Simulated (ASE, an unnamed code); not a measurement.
# Structural relaxation of Priceite (P2_1/c), Ca2B5H7O13 (108 atoms)

Wanted: the relaxed structure of Priceite (P2_1/c), Ca2B5H7O13 (108 atoms) and its electronic structure.

Program: the unnamed code. Level of theory: Kohn-Sham DFT, RPBE+D3(BJ), PAW (set soft_2), plane waves. Results are calculated unless marked as measured.

This is a report of a sequence of runs, with most program output left out.

## 1. Set-up

The cell holds 108 atoms: 8 Ca, 20 B, 28 H and 52 O. Cell: a = 11.580 Å, b = 6.984 Å, c = 12.352 Å, α = 90.0°, β = 110.6°, γ = 90.0°. It derives from Ca2B5H7O13 (P2_1/c), repeated 1×1×1. Ca2B5H7O13, space group P2_1/c, structure from the Crystallography Open Database, 1 x 1 x 1 conventional cells; every coordinate displaced by a Gaussian of 0.02 Å.

## 2. Single point at the start

The forces at the start show how far the geometry lies from a minimum of this functional.

File input.yaml:

```yaml
crystal:
  lattice:
    - [11.58, 0.0, 0.0]
    - [0.0, 6.9844, 0.0]
    - [-4.3405, 0.0, 11.56425]
  atoms:
    - { symbol: Ca, position: [0.01115, 0.75889, 0.58194] }
    - { symbol: Ca, position: [0.99207, 0.25937, 0.9212] }
    - { symbol: Ca, position: [0.99101, 0.24097, 0.42068] }
    - { symbol: Ca, position: [0.00655, 0.73778, 0.07998] }
    - { symbol: Ca, position: [0.3104, 0.24719, 0.37993] }
    - { symbol: Ca, position: [0.69061, 0.74186, 0.12439] }
    - { symbol: Ca, position: [0.69534, 0.75419, 0.62737] }
    - { symbol: Ca, position: [0.30906, 0.25591, 0.8805] }
    - { symbol: B, position: [0.24707, 0.75516, 0.35353] }
    - { symbol: B, position: [0.75142, 0.24669, 0.14434] }
    - { symbol: B, position: [0.74999, 0.24894, 0.64619] }
    - { symbol: B, position: [0.24801, 0.75156, 0.85597] }
    - { symbol: B, position: [0.01616, 0.72682, 0.32614] }
    - { symbol: B, position: [0.9823, 0.22604, 0.17261] }
    - { symbol: B, position: [0.98338, 0.27424, 0.67047] }
    - { symbol: B, position: [0.01762, 0.76989, 0.82886] }
    - { symbol: B, position: [0.18511, 0.53386, 0.48156] }
    - { symbol: B, position: [0.81866, 0.03076, 0.02098] }
    - { symbol: B, position: [0.8184, 0.46572, 0.51757] }
    - { symbol: B, position: [0.1847, 0.96602, 0.97969] }
    - { symbol: B, position: [0.30138, 0.28309, 0.62514] }
    - { symbol: B, position: [0.69552, 0.77906, 0.87224] }
    - { symbol: B, position: [0.69469, 0.72158, 0.37402] }
    - { symbol: B, position: [0.3037, 0.22104, 0.12659] }
    - { symbol: B, position: [0.28449, 0.62402, 0.68806] }
    - { symbol: B, position: [0.70833, 0.11845, 0.80952] }
    - { symbol: B, position: [0.71194, 0.37796, 0.309] }
    - { symbol: B, position: [0.28756, 0.87908, 0.18836] }
    - { symbol: H, position: [0.4777, 0.2248, 0.63585] }
    - { symbol: H, position: [0.52329, 0.72529, 0.86453] }
    - { symbol: H, position: [0.52164, 0.77547, 0.36595] }
    - { symbol: H, position: [0.48234, 0.27221, 0.13722] }
    - { symbol: H, position: [0.31221, 0.00791, 0.7058] }
    - { symbol: H, position: [0.68416, 0.51408, 0.79022] }
    - { symbol: H, position: [0.68863, 0.98615, 0.29385] }
    - { symbol: H, position: [0.31379, 0.49254, 0.20341] }
    - { symbol: H, position: [0.25492, 0.92704, 0.48705] }
    - { symbol: H, position: [0.73946, 0.42615, 0.01293] }
    - { symbol: H, position: [0.74443, 0.07035, 0.51722] }
    - { symbol: H, position: [0.25956, 0.57094, 0.98605] }
    - { symbol: H, position: [0.89842, 0.86761, 0.37731] }
    - { symbol: H, position: [0.09968, 0.36835, 0.11956] }
    - { symbol: H, position: [0.09979, 0.12868, 0.62131] }
    - { symbol: H, position: [0.89788, 0.63054, 0.87795] }
    - { symbol: H, position: [0.89822, 0.54548, 0.23443] }
    - { symbol: H, position: [0.10337, 0.0482, 0.26514] }
    - { symbol: H, position: [0.10405, 0.45185, 0.76396] }
    - { symbol: H, position: [0.89691, 0.95592, 0.73635] }
    - { symbol: H, position: [0.5526, 0.26054, 0.43848] }
    - { symbol: H, position: [0.44565, 0.76428, 0.05855] }
    - { symbol: H, position: [0.44374, 0.73834, 0.55976] }
    - { symbol: H, position: [0.55394, 0.23801, 0.93569] }
    - { symbol: H, position: [0.53604, 0.465, 0.39987] }
    - { symbol: H, position: [0.46623, 0.96368, 0.10257] }
    - { symbol: H, position: [0.46301, 0.53273, 0.59649] }
    - { symbol: H, position: [0.53418, 0.03756, 0.90298] }
    - { symbol: O, position: [0.50993, 0.34394, 0.39384] }
    - { symbol: O, position: [0.49106, 0.84744, 0.1058] }
    - { symbol: O, position: [0.49528, 0.65252, 0.60579] }
    - { symbol: O, position: [0.51121, 0.15187, 0.89214] }
    - { symbol: O, position: [0.32008, 0.75599, 0.7742] }
    - { symbol: O, position: [0.67744, 0.25053, 0.72482] }
    - { symbol: O, position: [0.67918, 0.24021, 0.224] }
    - { symbol: O, position: [0.32428, 0.74336, 0.27808] }
    - { symbol: O, position: [0.29713, 0.91521, 0.43474] }
    - { symbol: O, position: [0.705, 0.41937, 0.06774] }
    - { symbol: O, position: [0.70307, 0.08427, 0.56565] }
    - { symbol: O, position: [0.29851, 0.58486, 0.93368] }
    - { symbol: O, position: [0.26962, 0.57271, 0.42118] }
    - { symbol: O, position: [0.73155, 0.07172, 0.08314] }
    - { symbol: O, position: [0.73103, 0.4277, 0.58008] }
    - { symbol: O, position: [0.26873, 0.93231, 0.9203] }
    - { symbol: O, position: [0.11674, 0.78524, 0.2847] }
    - { symbol: O, position: [0.88524, 0.28296, 0.21606] }
    - { symbol: O, position: [0.88377, 0.215, 0.71564] }
    - { symbol: O, position: [0.1177, 0.71436, 0.78676] }
    - { symbol: O, position: [0.9805, 0.89384, 0.38892] }
    - { symbol: O, position: [0.02386, 0.39545, 0.11318] }
    [... 24 atom lines left out ...]
    - { symbol: O, position: [0.59455, 0.7504, 0.4121] }
    - { symbol: O, position: [0.40938, 0.251, 0.09062] }
    - { symbol: O, position: [0.32885, 0.43419, 0.71543] }
    - { symbol: O, position: [0.67254, 0.93372, 0.78287] }
    - { symbol: O, position: [0.66853, 0.56851, 0.28431] }
    - { symbol: O, position: [0.33051, 0.06659, 0.21521] }
kpoints:
  mp_grid: { grid: [1, 2, 1] }
hamiltonian:
  xc: rpbe
  dispersion: d3bj
scf:
  occupations: { method: fixed }
output:
  forces: true
  stress: true
  populations: true
  dos:
    method: { smearing: { sigma: 0.1 } }
    de: 0.1
    projected: { site_lists: { B: [B], Ca: [Ca], H: [H], O: [O] } }
  eigenvalues: true
```

On the command line:

```sh
> dft run input.yaml --threads 4 --pin off --max-ram 8192MiB --backend cpu --events-out ev --progress --plain --runs-dir out
```

Elapsed: 18 s, on 4 threads of Intel Xeon Platinum 8488C (Sapphire Rapids), shared host; peak memory 3.1 GiB.

The run gave:

| Quantity | Value |
| --- | --- |
| free energy | -47871.7471 eV |
| free energy per atom | -443.2569 eV/atom |
| SCF cycles | 9 |
| pressure | 7.216 GPa |
| r.m.s. force component | 2.759 eV/Å |
| longest force | 15.09 eV/Å |
| Fermi energy | 4.139 eV |
| gap (highest filled to lowest empty level) | 5.704 eV |
| spilling of the projection | 0.01021 |

The r.m.s. force component of 2.8 eV/Å and the pressure of 7.2 GPa set the starting point.

Neighbours are counted within 1.21 Å (O-H), 1.83 Å (O-B), 3.08 Å (O-Ca).

Length of the force by element and coordination:

```csv
element,coordination,atoms,mean length of the force (eV/Å),spread,least,most
B,all,20,1.34,0.608,0.604,2.73
B,3,4,1.79,0.604,1.18,2.73
B,4,16,1.23,0.553,0.604,2.63
Ca,all,8,0.593,0.195,0.315,0.977
H,all,28,5.89,3.29,1.59,15.1
O,all,52,3.20,3.43,0.182,15.0
O,2,4,1.15,0.529,0.397,1.76
O,3,32,3.80,4.06,0.182,15.0
O,4,16,2.50,1.73,0.253,7.33
```

## 3. Cell and atoms relaxed

The cell is relaxed with the atoms, since the starting lattice needn't suit this functional.

input.yaml, the sections that differ from step 2:

```yaml
output:
  forces: true
relax:
  f_tol: 0.05
  max_steps: 200
  cell: {}
# crystal, kpoints, hamiltonian, scf: as in step 2
```

Wall time 96 s (4 threads); peak memory 3 GiB.

Step by step:

```csv
step,energy less that of the first step (eV),largest force component (eV/Å),pressure (GPa),volume (Å³)
1,0.0000,10.9631,7.22,935.31
2,-9.5343,1.7788,1.20,917.22
3,-10.5468,0.8712,0.26,908.92
4,-10.8628,0.3564,0.36,900.68
5,-10.8186,0.4673,-0.39,911.75
6,-10.9565,0.0438,0.00,907.38
7*,-10.8463,0.0438,-0.22,907.38
8,-10.8762,0.1794,0.08,900.50
9,-10.8833,0.1029,0.00,901.93
10,-10.8873,0.0103,0.01,901.60
11*,-10.8656,0.0105,-0.01,901.60
```

Relaxation steps marked * repeat the geometry before them on a plane-wave basis chosen anew for their cell, so energy and pressure can jump there. Relaxation step 8 was tried and not accepted.

```csv
cell as run,before,after,change
a (Å),11.580,11.388,-1.7 %
b (Å),6.984,6.916,-1.0 %
c (Å),12.352,12.171,-1.5 %
β (°),110.57,109.85,-0.7 %
volume (Å³/atom),8.66,8.35,-3.6 %
```

The atoms that moved most (Å, as changes of fractional coordinates times the final cell):

```csv
atom,dx,dy,dz,length
H42,0.088,0.186,0.270,0.340
H43,0.094,-0.167,0.250,0.315
H41,-0.078,0.191,-0.231,0.310
H44,-0.069,-0.180,-0.239,0.307
H39,-0.063,0.209,-0.200,0.296
H40,0.032,0.206,0.165,0.266
H52,0.095,0.046,0.243,0.265
H37,0.090,-0.193,0.154,0.263
```

The relaxation changed the energy by -101 meV/atom, and atoms moved by 0.13 Å r.m.s., 0.34 Å at most.

## 4. Local order after relaxation

Bonds before and after, by the cutoffs listed below:

```csv
pair,bonds before,bonds after,mean before (Å),mean after (Å),spread before (Å),spread after (Å)
O-H,28,28,0.888,0.985,0.037,0.010
O-B,76,76,1.464,1.465,0.049,0.043
O-Ca,64,64,2.460,2.428,0.086,0.072
```

Density 2.57 g/cm³, 8.348 Å³ an atom.

g(r), total and by pair (bins of 0.2 Å):

```csv
r (Å),total,O-O,O-H,O-B,O-Ca,H-H,H-B
0.90,1.55,0.00,6.20,0.00,0.00,0.00,0.00
1.10,0.23,0.00,0.94,0.00,0.00,0.00,0.00
1.30,0.39,0.00,0.00,2.19,0.00,0.00,0.00
1.50,1.91,0.00,0.00,10.13,0.00,1.57,0.00
1.70,0.18,0.00,0.72,0.00,0.00,0.00,0.00
1.90,0.21,0.00,0.83,0.00,0.00,0.00,0.00
2.10,0.47,0.00,0.48,0.00,0.00,0.90,2.99
2.30,0.98,2.07,0.70,0.00,3.11,1.45,0.00
2.50,1.75,2.85,0.61,0.00,5.79,0.90,2.03
2.70,0.79,0.45,1.09,0.38,0.50,0.49,1.77
2.90,1.27,1.03,1.39,1.16,0.00,1.93,1.51
3.10,1.24,1.67,1.31,0.85,0.00,1.71,0.82
3.30,0.97,0.69,1.72,1.37,0.00,0.34,0.23
3.50,1.03,0.92,1.06,1.72,0.00,1.51,0.21
3.70,0.91,0.62,0.56,1.42,2.00,0.26,1.31
3.90,0.68,0.68,0.99,0.36,1.13,0.61,0.50
4.10,1.05,0.96,0.71,0.82,2.04,0.88,2.13
4.30,0.89,0.66,0.75,1.12,1.31,0.79,1.07
4.50,1.19,1.40,1.08,0.82,1.52,1.11,1.44
4.70,1.09,1.60,0.85,0.88,1.26,1.16,0.40
4.90,0.99,0.97,1.12,0.80,0.72,0.85,1.12
5.10,0.74,0.59,1.02,0.64,0.66,0.91,0.89
5.30,1.09,0.99,1.39,1.46,0.73,1.29,0.46
5.50,1.12,1.01,1.17,1.25,0.34,1.03,1.44
5.70,1.10,1.18,0.90,1.20,1.05,1.58,1.26
5.90,0.94,0.83,0.72,1.15,1.39,0.73,0.80
6.10,1.02,1.35,0.93,0.85,1.02,1.37,0.82
6.30,0.82,0.64,0.99,0.77,0.60,1.12,0.91
```

Bonds by pair of elements; cutoffs follow the first minimum of g(r), held within bounds set by covalent radii, and pairs that aren't listed don't count as bonded:

```csv
pair A-B,cutoff (Å),bonds,mean length (Å),spread (Å),shortest (Å),B about A,A about B
O-H,1.21,28,0.985,0.01,0.974,0.538,1
O-B,1.83,76,1.47,0.043,1.36,1.46,3.8
O-Ca,2.98,64,2.43,0.072,2.32,1.23,8
```

How many atoms have how many bonded neighbours:

```csv
element,mean,1,2,3,4,8
B,3.8,0,0,4,16,0
Ca,8,0,0,0,0,8
H,1,28,0,0,0,0
O,3.23,0,4,32,16,0
```

Bond angles, per cent of each kind in bins of 5°:

```csv
angle (°),O-Ca-O,O-B-O,B-O-Ca,Ca-O-H,B-O-B
55–60,10.7,0.0,0.0,0.0,0.0
60–65,1.8,0.0,0.0,0.0,0.0
65–70,0.0,0.0,0.0,0.0,0.0
70–75,3.6,0.0,0.0,0.0,0.0
75–80,21.4,0.0,0.0,0.0,0.0
80–85,8.9,0.0,0.0,0.0,0.0
85–90,8.9,0.0,0.0,0.0,0.0
90–95,3.6,0.0,17.4,11.1,0.0
95–100,0.0,0.0,26.1,22.2,0.0
100–105,1.8,3.7,17.4,22.2,0.0
105–110,1.8,48.1,0.0,11.1,0.0
110–115,1.8,33.3,4.3,11.1,14.3
115–120,1.8,11.1,0.0,11.1,57.1
120–125,1.8,3.7,8.7,0.0,28.6
125–130,8.9,0.0,4.3,0.0,0.0
130–135,5.4,0.0,0.0,0.0,0.0
135–140,5.4,0.0,8.7,0.0,0.0
140–145,0.0,0.0,8.7,11.1,0.0
145–150,3.6,0.0,4.3,0.0,0.0
150–155,3.6,0.0,0.0,0.0,0.0
155–160,5.4,0.0,0.0,0.0,0.0
```

Bond angles (no mean is given where the spread exceeds 20°):

```csv
angle,count,mean (°),spread (°)
O-Ca-O,224,-,-
O-B-O,108,111,4.2
B-O-Ca,92,111,18.9
Ca-O-H,36,108,14
B-O-B,28,119,2.8
```

Bond length by coordination (bonds to H left out):

```csv
element,coordination,atoms,mean bond length (Å)
B,3,4,1.38
B,4,16,1.48
O,2,4,1.43
O,3,32,1.86
O,4,16,2.03
```

Rings of the network by King's shortest-path rule, up to 12 atoms, one path for each pair of neighbours; H, halogens, alkali and alkaline-earth atoms are left out, and the last column divides by all other atoms, bonded or not:

```csv
ring size (atoms),rings,per network atom
6,8,0.111
```

With the cutoffs above, 80 % of B atoms have 4, all Ca atoms have 8, all H atoms have 1 and 62 % of O atoms have 3 bonded neighbours. All rings counted have 6 atoms.

(Continued in part 2 of 2.)

[Logs are printed without paths, hosts, clocks, repeated set-up lines and the standing remarks that a program may print on its own settings, such as how far it seeks lower states.]

[Hosts, paths, dates, database ids (printed as entryN), source tags and the programs' standing remarks are cut or masked in the printed files.]
